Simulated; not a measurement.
## AlN (F-43m): Cu_Al, q = −2

Wanted: the geometry of Cu_Al at charge −2 in AlN (F-43m), and the states that it brings. We take a cell of 54 host atoms with 1 Al taken out and 1 Cu put in.

Method: plane-wave PAW DFT, r2SCAN; relaxation and single points of a defect supercell at fixed charge in a uniform background.

### 1. Set-up

The cell holds 54 atoms: 26 Al, 27 N and 1 Cu. Its edges and angles: a = 9.269 Å, b = 9.269 Å, c = 9.269 Å, α = 60.0°, β = 60.0°, γ = 60.0°. It derives from AlN (space group F-43m). Nearest the centre at fractional (0.333, 0.667, 0.667): Cu35 at 0.00 Å, N34 at 1.89 Å, N30 at 1.89 Å, N18 at 1.89 Å, N36 at 1.89 Å, Al23 at 3.09 Å, Al31 at 3.09 Å, Al5 at 3.09 Å. The cell carries charge −2.

Coordinates:

```xyz
54
Lattice="0.0000 6.5542 6.5542 6.5542 0.0000 6.5542 6.5542 6.5542 0.0000" Properties=species:S:1:pos:R:3 pbc="T T T"
Al    0.0000    0.0000    0.0000
N     1.0924    1.0924    1.0924
Al    2.1847    2.1847    0.0000
N     3.2771    3.2771    1.0924
Al    4.3695    4.3695    0.0000
N     5.4618    5.4618    1.0924
Al    2.1847    0.0000    2.1847
N     3.2771    1.0924    3.2771
Al    4.3695    2.1847    2.1847
N     5.4618    3.2771    3.2771
Al    6.5542    4.3695    2.1847
N     7.6466    5.4618    3.2771
Al    4.3695    0.0000    4.3695
N     5.4618    1.0924    5.4618
Al    6.5542    2.1847    4.3695
N     7.6466    3.2771    5.4618
Al    8.7389    4.3695    4.3695
N     9.8313    5.4618    5.4618
Al    0.0000    2.1847    2.1847
N     1.0924    3.2771    3.2771
Al    2.1847    4.3695    2.1847
N     3.2771    5.4618    3.2771
Al    4.3695    6.5542    2.1847
N     5.4618    7.6466    3.2771
Al    2.1847    2.1847    4.3695
N     3.2771    3.2771    5.4618
Al    4.3695    4.3695    4.3695
N     5.4618    5.4618    5.4618
Al    6.5542    6.5542    4.3695
N     7.6466    7.6466    5.4618
Al    4.3695    2.1847    6.5542
N     5.4618    3.2771    7.6466
Al    6.5542    4.3695    6.5542
N     7.6466    5.4618    7.6466
Cu    8.7389    6.5542    6.5542
N     9.8313    7.6466    7.6466
Al    0.0000    4.3695    4.3695
N     1.0924    5.4618    5.4618
Al    2.1847    6.5542    4.3695
N     3.2771    7.6466    5.4618
Al    4.3695    8.7389    4.3695
N     5.4618    9.8313    5.4618
Al    2.1847    4.3695    6.5542
N     3.2771    5.4618    7.6466
Al    4.3695    6.5542    6.5542
N     5.4618    7.6466    7.6466
Al    6.5542    8.7389    6.5542
N     7.6466    9.8313    7.6466
Al    4.3695    4.3695    8.7389
N     5.4618    5.4618    9.8313
Al    6.5542    6.5542    8.7389
N     7.6466    7.6466    9.8313
Al    8.7389    8.7389    8.7389
N     9.8313    9.8313    9.8313
```

The host's dielectric constants go in as inputs: 4.64 for the electrons alone, 8.51 with the ions, computed on the host (DFPT, PBEsol, on the r2SCAN cell), and a cell off the functional's own equilibrium shifts the ionic part.

The cell's shortest repeat is 9.3 Å.

### 2. Geometry, r2SCAN

Each atom starts 0.05 Å or so off its site in a random direction: a symmetric start keeps its symmetry, and would miss off-centre moves and Jahn–Teller distortions. Forces are taken at one point at (¼, ¼, ¼). The cell holds 2 electrons more than the neutral one, with a uniform background that keeps it neutral on the whole.

qm2.relax/input.yaml reads:

```yaml
crystal:
  lattice:
    - [0.0, 6.55418986, 6.55418986]
    - [6.55418986, 0.0, 6.55418986]
    - [6.55418986, 6.55418986, 0.0]
  atoms:
    - { symbol: Al, position: [0.0, 0.0, 0.0] }
    - { symbol: "N", position: [0.08333333, 0.08333333, 0.08333333] }
    - { symbol: Al, position: [0.0, 0.0, 0.33333333] }
    - { symbol: "N", position: [0.08333333, 0.08333333, 0.41666667] }
    - { symbol: Al, position: [0.0, 0.0, 0.66666667] }
    - { symbol: "N", position: [0.08333333, 0.08333333, 0.75] }
    - { symbol: Al, position: [0.0, 0.33333333, 0.0] }
    - { symbol: "N", position: [0.08333333, 0.41666667, 0.08333333] }
    - { symbol: Al, position: [0.0, 0.33333333, 0.33333333] }
    - { symbol: "N", position: [0.08333333, 0.41666667, 0.41666667] }
    - { symbol: Al, position: [0.0, 0.33333333, 0.66666667] }
    - { symbol: "N", position: [0.08333333, 0.41666667, 0.75] }
    - { symbol: Al, position: [0.0, 0.66666667, 0.0] }
    - { symbol: "N", position: [0.08333333, 0.75, 0.08333333] }
    - { symbol: Al, position: [0.0, 0.66666667, 0.33333333] }
    - { symbol: "N", position: [0.08333333, 0.75, 0.41666667] }
    - { symbol: Al, position: [0.0, 0.66666667, 0.66666667] }
    - { symbol: "N", position: [0.08333333, 0.75, 0.75] }
    - { symbol: Al, position: [0.33333333, 0.0, 0.0] }
    - { symbol: "N", position: [0.41666667, 0.08333333, 0.08333333] }
    - { symbol: Al, position: [0.33333333, 0.0, 0.33333333] }
    - { symbol: "N", position: [0.41666667, 0.08333333, 0.41666667] }
    - { symbol: Al, position: [0.33333333, 0.0, 0.66666667] }
    - { symbol: "N", position: [0.41666667, 0.08333333, 0.75] }
    - { symbol: Al, position: [0.33333333, 0.33333333, 0.0] }
    - { symbol: "N", position: [0.41666667, 0.41666667, 0.08333333] }
    - { symbol: Al, position: [0.33333333, 0.33333333, 0.33333333] }
    - { symbol: "N", position: [0.41666667, 0.41666667, 0.41666667] }
    - { symbol: Al, position: [0.33333333, 0.33333333, 0.66666667] }
    - { symbol: "N", position: [0.41666667, 0.41666667, 0.75] }
    - { symbol: Al, position: [0.33333333, 0.66666667, 0.0] }
    - { symbol: "N", position: [0.41666667, 0.75, 0.08333333] }
    - { symbol: Al, position: [0.33333333, 0.66666667, 0.33333333] }
    - { symbol: "N", position: [0.41666667, 0.75, 0.41666667] }
    - { symbol: Cu, position: [0.33333333, 0.66666667, 0.66666667] }
    - { symbol: "N", position: [0.41666667, 0.75, 0.75] }
    - { symbol: Al, position: [0.66666667, 0.0, 0.0] }
    - { symbol: "N", position: [0.75, 0.08333333, 0.08333333] }
    - { symbol: Al, position: [0.66666667, 0.0, 0.33333333] }
    - { symbol: "N", position: [0.75, 0.08333333, 0.41666667] }
    - { symbol: Al, position: [0.66666667, 0.0, 0.66666667] }
    - { symbol: "N", position: [0.75, 0.08333333, 0.75] }
    - { symbol: Al, position: [0.66666667, 0.33333333, 0.0] }
    - { symbol: "N", position: [0.75, 0.41666667, 0.08333333] }
    - { symbol: Al, position: [0.66666667, 0.33333333, 0.33333333] }
    - { symbol: "N", position: [0.75, 0.41666667, 0.41666667] }
    - { symbol: Al, position: [0.66666667, 0.33333333, 0.66666667] }
    - { symbol: "N", position: [0.75, 0.41666667, 0.75] }
    - { symbol: Al, position: [0.66666667, 0.66666667, 0.0] }
    - { symbol: "N", position: [0.75, 0.75, 0.08333333] }
    - { symbol: Al, position: [0.66666667, 0.66666667, 0.33333333] }
    - { symbol: "N", position: [0.75, 0.75, 0.41666667] }
    - { symbol: Al, position: [0.66666667, 0.66666667, 0.66666667] }
    - { symbol: "N", position: [0.75, 0.75, 0.75] }
  host:
    repeats: [3, 3, 3]
    atoms:
      - { symbol: Al, position: [0.0, 0.0, 0.0] }
      - { symbol: "N", position: [0.25, 0.25, 0.25] }
total_charge: -2
basis:
  ecutwfc: 500
  xc_grid: 2
hamiltonian:
  xc: r2scan
  pseudopotentials: { kind: paw, paw: { folder: soft_1 } }
kpoints:
  mp_grid: { grid: [1, 1, 1], shift: [0.25, 0.25, 0.25] }
scf:
  occupations: { method: fixed }
  max_iter: 60
output:
  forces: true
  charged_corrections:
    epsilon: 4.64
    static_epsilon: 8.51
    defect_position: [0.333333, 0.666667, 0.666667]
relax:
  f_tol: 0.02
  max_steps: 80
  random_displacement: { amplitude: 0.05, seed: 8989 }
checkpoint:
  write: "../qm2.relax.run"
  compress: false
  write_wavefunctions: true
  write_every: 100000
```

On the command line:

```console
> dft run input.yaml --threads 4 --pin off --max-ram 7536MiB --backend cpu --events-out ev --progress --plain --runs-dir out
```

Numbers of over 12 decimals in the logs are rounded to 6 here.

Log:

```text
[... repeated set-up lines and file paths are left out, and long positions are rounded to six places ...]
Engine: dft, aarch64-unknown-linux-gnu
Pseudopotentials: kind: paw
Pseudopotential: Al, paw, valence charge 3, recommended cutoff 500 eV (meta_gga), soft_1/Al.paw
Pseudopotential: N, paw, valence charge 5, recommended cutoff 500 eV (meta_gga), soft_1/N.paw
Pseudopotential: Cu, paw, valence charge 19, recommended cutoff 500 eV (meta_gga), soft_1/Cu.paw
Functional definition: r2SCAN
  parameter k0 = 0.174
  parameter k1 = 0.065
  parameter a1 = 4.9479
  exchange = r2scan_x(k0 = k0, k1 = k1, a1 = a1)
  correlation = r2scan_c
Crystal: 54 atoms, lattice volume = 563.102 Å³
Basis set: ecut = 500 eV, 14331 PW (Γ), exchange–correlation on 144×144×144 points (8 copies of the dense FFT grid, shifted against one another)
Bands: 171, of which v1, the nominal top of the filled ones, is band 117 counted from 1 (116 counted from 0)
Symmetry: 1 space group operations
k-points: 1
Non-local potential: Al, projectors of the file, l = 0: 2, l = 1: 2, l = 2: 1
Non-local potential: N, projectors of the file, l = 0: 2, l = 1: 2, l = 2: 1
Non-local potential: Cu, projectors of the file, l = 0: 3, l = 1: 2, l = 2: 3, l = 3: 1
PAW form: soft (Blöchl's): semilocal exchange-correlation on the pseudo side does not see the compensation charge
PAW frozen core: Al, regenerated for the run's functional (the file was generated under x = pbe(κ = 0.804, μ = 0.219515), c = pbe(β = 0.066725))
PAW frozen core: N, regenerated for the run's functional (the file was generated under x = pbe(κ = 0.804, μ = 0.219515), c = pbe(β = 0.066725))
PAW frozen core: Cu, regenerated for the run's functional (the file was generated under x = pbe(κ = 0.804, μ = 0.219515), c = pbe(β = 0.066725))
PAW one-centre angular grid: Al, 302 points (default); XC on 160 Gauss nodes
PAW one-centre angular grid: N, 302 points (default); XC on 160 Gauss nodes
PAW one-centre angular grid: Cu, 590 points (default); XC on 160 Gauss nodes
Initial density: superposition of atomic densities (chi_scale 0.1, normalization cell, long waves kept (reshape's long-wave potential 0.25 eV rms))
Initial wavefunctions: pseudopotential atomic-orbital guess
Functional: x = r2scan, c = r2scan; τ floored in thin density (d = 2e-4 eV/Å³)
SCF iter   1: F=—  HF=-31153.495178 eV  |F-HF|=—  |Δ(HF+E_count)|=         —  Δρ=1.27e-1  dr2=1.15e2  dr2_τ=1.38e1  ethr=3.10e-3  ⟨swp⟩=5.0  Hψ=547  notcnv=0  defer=50
preconditioner: auto → Resta (q_TF=auto, 2.357 Å⁻¹)  ε∞=3.5  [insulator: Δε(μ)=3.379 eV  Ē_g=14.949 eV  n_scr=136 (ndim 8)  ℏωp=23.5 eV  f_vac=0.000  ε∞_Penn≈3.5]
SCF iter   2: F=—  HF=-31128.286991 eV  |F-HF|=—  |Δ(HF+E_count)|=    2.52e1  Δρ=6.61e-2  dr2=1.64e1  dr2_τ=2.35e0  ethr=3.10e-3  ⟨swp⟩=4.0  Hψ=380  notcnv=0  defer=50
SCF iter   3: F=—  HF=-31133.658879 eV  |F-HF|=—  |Δ(HF+E_count)|=    5.37e0  Δρ=6.45e-2  dr2=1.63e1  dr2_τ=3.04e-1  ethr=3.10e-3  ⟨swp⟩=4.0  Hψ=427  notcnv=0  defer=50
SCF iter   4: F=—  HF=-31129.995395 eV  |F-HF|=—  |Δ(HF+E_count)|=    3.66e0  Δρ=2.08e-2  dr2=1.68e0  dr2_τ=9.26e-2  ethr=3.10e-3  ⟨swp⟩=3.0  Hψ=305  notcnv=0  defer=50
SCF iter   5: F=—  HF=-31130.198558 eV  |F-HF|=—  |Δ(HF+E_count)|=   2.03e-1  Δρ=1.79e-2  dr2=1.40e0  dr2_τ=1.11e-2  ethr=7.18e-4  ⟨swp⟩=2.0  Hψ=195  notcnv=0  defer=51
SCF iter   6: F=—  HF=-31130.108126 eV  |F-HF|=—  |Δ(HF+E_count)|=   9.04e-2  Δρ=2.75e-3  dr2=2.76e-2  dr2_τ=6.20e-4  ethr=5.99e-4  ⟨swp⟩=2.0  Hψ=186  notcnv=0  defer=52
SCF iter   7: F=—  HF=-31130.109741 eV  |F-HF|=—  |Δ(HF+E_count)|=   1.62e-3  Δρ=7.74e-4  dr2=2.71e-3  dr2_τ=2.64e-4  ethr=1.18e-5  ⟨swp⟩=2.0  Hψ=188  notcnv=0  defer=52
SCF iter   8: F=—  HF=-31130.109179 eV  |F-HF|=—  |Δ(HF+E_count)|=   5.62e-4  Δρ=3.39e-4  dr2=5.17e-4  dr2_τ=1.29e-5  ethr=1.16e-6  ⟨swp⟩=2.0  Hψ=211  notcnv=0  defer=52
SCF iter   9: F=—  HF=-31130.109197 eV  |F-HF|=—  |Δ(HF+E_count)|=   1.83e-5  Δρ=2.53e-4  dr2=2.79e-4  dr2_τ=1.01e-6  ethr=2.21e-7  ⟨swp⟩=2.0  Hψ=211  notcnv=0  defer=52
SCF iter  10: F=—  HF=-31130.109174 eV  |F-HF|=—  |Δ(HF+E_count)|=   2.33e-5  Δρ=6.37e-5  dr2=2.23e-5  dr2_τ=2.40e-7  ethr=1.19e-7  ⟨swp⟩=2.0  Hψ=133  notcnv=0  defer=52
SCF iter  11: F=-31130.109170 eV  HF=-31130.109171 eV  |F-HF|=9.86e-7  |Δ(HF+E_count)|=   2.56e-6  Δρ=1.17e-5  dr2=9.11e-7  dr2_τ=2.80e-8  ethr=4.27e-9  ⟨swp⟩=4.0  Hψ=414  notcnv=0
SCF 1 converged in 11 iterations: F = -31130.109170 eV  dr2 = 9.11e-7
  greatest PAW one-centre occupation: 1.002 electrons in one spin orbital (limit 2), on the Cu atom at site 34 (counted from 0), in its partial waves of l = 0
relax step   1: F+E_penalty+E_count = -31130.10917020 eV  Δ(F+E_penalty+E_count) = +0.000e0 eV  max|allowed force component| = 3.045e0 eV/Å  Δτ_max = 0.0000 Å  (11 SCF iters, dr2 threshold 1.00e-5 eV, accepted)
[... the SCF cycles and remarks between the steps are left out from here to the last step ...]
relax step   2: F+E_penalty+E_count = -31132.11583712 eV  Δ(F+E_penalty+E_count) = -2.007e0 eV  max|allowed force component| = 1.619e0 eV/Å  Δτ_max = 0.0856 Å  (7 SCF iters, dr2 threshold 1.00e-4 eV, accepted)
relax step   3: F+E_penalty+E_count = -31132.88661084 eV  Δ(F+E_penalty+E_count) = -7.708e-1 eV  max|allowed force component| = 2.073e-1 eV/Å  Δτ_max = 0.1041 Å  (7 SCF iters, dr2 threshold 1.00e-4 eV, accepted)
relax step   4: F+E_penalty+E_count = -31132.91072644 eV  Δ(F+E_penalty+E_count) = -2.412e-2 eV  max|allowed force component| = 6.729e-2 eV/Å  Δτ_max = 0.0241 Å  (7 SCF iters, dr2 threshold 2.69e-6 eV, accepted)
relax step   5: F+E_penalty+E_count = -31132.91209123 eV  Δ(F+E_penalty+E_count) = -1.365e-3 eV  max|allowed force component| = 5.092e-2 eV/Å  Δτ_max = 0.0092 Å  (7 SCF iters, accepted)
relax step   6: F+E_penalty+E_count = -31132.91271274 eV  Δ(F+E_penalty+E_count) = -6.215e-4 eV  max|allowed force component| = 2.305e-2 eV/Å  Δτ_max = 0.0117 Å  (7 SCF iters, accepted)
SCF iter   1: F=—  HF=-31132.911742 eV  |F-HF|=—  |Δ(HF+E_count)|=         —  Δρ=1.92e-4  dr2=2.25e-4  dr2_τ=2.28e-3  ethr=8.44e-7  ⟨swp⟩=4.0  Hψ=342  notcnv=0  defer=51
SCF iter   2: F=—  HF=-31132.913099 eV  |F-HF|=—  |Δ(HF+E_count)|=   1.36e-3  Δρ=1.03e-4  dr2=3.27e-5  dr2_τ=2.33e-6  ethr=9.61e-8  ⟨swp⟩=3.0  Hψ=297  notcnv=0  defer=51
SCF iter   3: F=—  HF=-31132.912871 eV  |F-HF|=—  |Δ(HF+E_count)|=   2.28e-4  Δρ=1.03e-4  dr2=3.72e-5  dr2_τ=6.15e-7  ethr=1.40e-8  ⟨swp⟩=2.0  Hψ=238  notcnv=0  defer=50
SCF iter   4: F=—  HF=-31132.912867 eV  |F-HF|=—  |Δ(HF+E_count)|=   3.89e-6  Δρ=3.82e-5  dr2=4.32e-6  dr2_τ=2.26e-7  ethr=1.40e-8  ⟨swp⟩=2.0  Hψ=238  notcnv=0  defer=50
SCF iter   5: F=—  HF=-31132.912869 eV  |F-HF|=—  |Δ(HF+E_count)|=   1.54e-6  Δρ=9.63e-6  dr2=3.52e-7  dr2_τ=3.64e-8  ethr=1.85e-9  ⟨swp⟩=2.0  Hψ=238  notcnv=0  defer=50
SCF iter   6: F=-31132.912869 eV  HF=-31132.912869 eV  |F-HF|=1.14e-8  |Δ(HF+E_count)|=   2.32e-7  Δρ=3.12e-6  dr2=4.24e-8  dr2_τ=1.64e-9  ethr=4.27e-11  ⟨swp⟩=4.0  Hψ=526  notcnv=0
SCF 7 converged in 6 iterations: F = -31132.912869 eV  dr2 = 4.24e-8
relax step   7: F+E_penalty+E_count = -31132.91286901 eV  Δ(F+E_penalty+E_count) = -1.563e-4 eV  max|allowed force component| = 5.171e-3 eV/Å  Δτ_max = 0.0067 Å  (6 SCF iters, accepted)
NSCF: frozen V_eff on 1 k-points
the band table was solved once a step of the walk had ended and its energy, with any forces and stress, was formed, with the checks that follow a solve (992 applications of the Hamiltonian). They found nothing against the state; [...]
iter 1 solved again at ethr=1.81e-11 eV; its pass at ethr=3.10e-3 eV (dr2=4.24e-8 eV) is discarded
SCF iter   1: F=—  HF=-31132.912869 eV  |F-HF|=—  |Δ(HF+E_count)|=         —  Δρ=3.12e-6  dr2=4.24e-8  dr2_τ=1.64e-9  ethr=1.81e-11  ⟨swp⟩=1.0  Hψ=476  notcnv=0
SCF iter   2: F=-31132.912869 eV  HF=-31132.912869 eV  |F-HF|=1.49e-10  |Δ(HF+E_count)|=   1.22e-8  Δρ=2.10e-6  dr2=2.06e-8  dr2_τ=3.16e-10  ethr=1.81e-11  ⟨swp⟩=3.0  Hψ=409  notcnv=0
SCF 8 converged in 2 iterations: F = -31132.912869 eV  dr2 = 2.06e-8
NSCF: frozen V_eff on 1 k-points
the band table was solved once a step of the walk had ended and its energy, with any forces and stress, was formed, with the checks that follow a solve (662 applications of the Hamiltonian). They found nothing against the state; [...]
SCF converged after 2 iterations
Free energy (F): -31132.912869 eV
Harris-Foulkes:  -31132.912869 eV  (|F-HF|=1.49e-10)
Internal energy: -31132.912869 eV  (E = F + TS)
E sigma→0 (E₀):  -31132.912869 eV
Fermi energy:    9.233519 eV
--- Per-component energies (eV) ---
  E_band       = -153.651648
  E_kinetic    = 4531.876651
  E_local      = -13081.092671  (includes V_loc(G=0)·N_el)
  E_nonlocal   = 2077.277137
  E_hartree    = 5432.782422
  E_xc         = -2644.564375
  E_vxc        = -3266.017786  (∫ρ·V_xc dr)
  E_paw        = -17698.222069  (= ΣΔE_a)
  E_vpaw       = -1456.517448  (= ΣTr[D̂ρ^β])
  E_aug_tail   = 0.000259  (compensation charges beyond the density's cutoff)
  E_vtau       = 175.248921  (kinetic-family band-sum trace: ∫τ·v_τ [+ j·A + Jᵃ·Aᵃ] dr)
  E_ewald      = -9748.308055
  E_core_change = -2.662167  (= ΣΔE_core)
  E_smearing   = -0.000000  (= −TS)
  E_closure    = 0.000000  (closes the sum)
  E_deformation_potential = -34.445678  (in the stress; not in F)
  Σ components = -31132.912869   (vs F -31132.912869, Δ=0.00e0)
--- Forces (eV/Å), atoms counted from 1 ---
  atom   1  Al    -0.00125852    -0.00235820    -0.00192200
  atom   2  N      0.00102305     0.00145290     0.00118776
  [... 2 atoms left out ...]
  atom   5  Al    -0.00138064     0.00110005     0.00050341
  [... 7 atoms left out ...]
  atom  13  Al    -0.00122990    -0.00033901     0.00074388
  [... 4 atoms left out ...]
  atom  18  N     -0.00103501     0.00215278     0.00192197
  [... 4 atoms left out ...]
  atom  23  Al    -0.00060628    -0.00356536     0.00055415
  [... 6 atoms left out ...]
  atom  30  N      0.00147051    -0.00070061     0.00292672
  atom  31  Al    -0.00108822    -0.00124786    -0.00215506
  [... 2 atoms left out ...]
  atom  34  N      0.00050069     0.00248157     0.00013934
  atom  35  Cu     0.00286562     0.00272320     0.00202752
  atom  36  N     -0.00515091    -0.00327426    -0.00395886
  [... 16 atoms left out ...]
  atom  53  Al    -0.00213355    -0.00086821    -0.00082373
  [... 1 atom left out ...]
  max |Σ_I F_I| component: 4.69e-3 eV/Å
--- Charged-cell corrections in eV (Makov–Payne, q = -2.000 e, ε = 8.510) ---
  F (periodic)     = -31132.912869  (uncorrected; the corrections below are reported, never added to it)
  E_corr1          = +1.183667  (monopole, q²α_M/2εL)
  F Makov-Payne    = -31131.729202  (F + E_corr1; no measured alignment; for a localised charge, not one spread in a band: unchecked)
  no potential alignment in this run, which stands beside a crystal: run the host's input off dft write-host-input, and read the two finished runs by dft place-levels (neither reads a slab, a wire or a sheet, whose cell leaves a vacuum)
--- Band table (eV) ---
  k-point 0: bands = ["-105.4064", "-61.2623", "-61.2622", "-61.2442", [... 163 left out ...] "18.0665", "18.3460", "18.7744", "18.9193"]
--- Relaxed structure (7 steps of the walk, 7 accepted, 0 SCFs on fresh bases) ---
  F+E_penalty+E_count = -31132.91286901 eV   max|allowed force component| = 5.171e-3 eV/Å
  atoms:
    - { symbol: Al, position: [0.000902, -0.001329, -0.000658] }
    - { symbol: N, position: [0.083471, 0.083078, 0.083742] }
    [... 2 atoms left out ...]
    - { symbol: Al, position: [0.001781, -0.004531, 0.667881] }
    [... 7 atoms left out ...]
    - { symbol: Al, position: [0.001798, 0.667207, -0.003860] }
    [... 4 atoms left out ...]
    - { symbol: N, position: [0.062290, 0.756445, 0.757116] }
    [... 4 atoms left out ...]
    - { symbol: Al, position: [0.334482, -0.004065, 0.667855] }
    [... 6 atoms left out ...]
    - { symbol: N, position: [0.423754, 0.394948, 0.757129] }
    - { symbol: Al, position: [0.334489, 0.667160, -0.003355] }
    [... 2 atoms left out ...]
    - { symbol: N, position: [0.423763, 0.756444, 0.395646] }
    - { symbol: Cu, position: [0.334947, 0.667598, 0.668275] }
    - { symbol: N, position: [0.424658, 0.757337, 0.758037] }
    [... 16 atoms left out ...]
    - { symbol: Al, position: [0.663268, 0.667167, 0.667841] }
    [... 1 atom left out ...]
```

Wall time 55 s (4 threads of Arm Neoverse V2, shared host); peak memory 1.2 GiB; 3.5 min of CPU time.

Relaxation path:

| step | energy less that of the first step (eV) | largest force component (eV/Å) |
| --- | --- | --- |
| 1 | 0.0000 | 3.0450 |
| 2 | -2.0067 | 1.6195 |
| 3 | -2.7774 | 0.2073 |
| 4 | -2.8016 | 0.0673 |
| 5 | -2.8029 | 0.0509 |
| 6 | -2.8035 | 0.0230 |
| 7 | -2.8037 | 0.0052 |

The atoms that moved most (Å, from the sites as typed, ahead of the random displacement, the mean shift of all atoms taken out):

| atom | dx | dy | dz | length |
| --- | --- | --- | --- | --- |
| N36 | 0.102 | 0.102 | 0.102 | 0.176 |
| N30 | -0.095 | 0.090 | -0.095 | 0.161 |
| N18 | 0.090 | -0.094 | -0.094 | 0.161 |
| N34 | -0.094 | -0.094 | 0.090 | 0.161 |
| Al47 | 0.016 | -0.021 | -0.017 | 0.031 |
| Al13 | -0.021 | -0.017 | 0.017 | 0.031 |
| Al21 | -0.017 | 0.016 | -0.021 | 0.031 |
| Al5 | -0.021 | 0.016 | -0.017 | 0.031 |

The largest force component ends at 0.0052 eV/Å, within the tolerance of 0.02 eV/Å. The energy fell by 2.80 eV, counted from the randomly displaced start.

Neighbours of Cu35 at the end:

| atom | distance (Å) |
| --- | --- |
| N36 | 2.037 |
| N34 | 2.064 |
| N30 | 2.064 |
| N18 | 2.064 |
| Al53 | 3.039 |
| Al23 | 3.039 |
| Al31 | 3.040 |
| Al47 | 3.064 |
| Al21 | 3.064 |
| Al51 | 3.064 |
| Al13 | 3.064 |
| Al25 | 3.064 |
| Al5 | 3.064 |
| Al33 | 3.094 |
| Al17 | 3.094 |
| Al29 | 3.094 |

[end of part 1 of 2]

[Logs are printed without paths, hosts, clocks, repeated set-up lines and the standing remarks that a program may print on its own settings, such as how far it seeks lower states.]

[Hosts, paths, dates, database ids (printed as entryN), source tags and the programs' standing remarks are cut or masked in the printed files.]

[A defect's name tells the site on which it was built; relaxed atoms can leave that site.]

[For some hosts the program warned that the k-mesh of the response run may be too coarse for force constants and the static dielectric constant; such warnings are not shown here.]
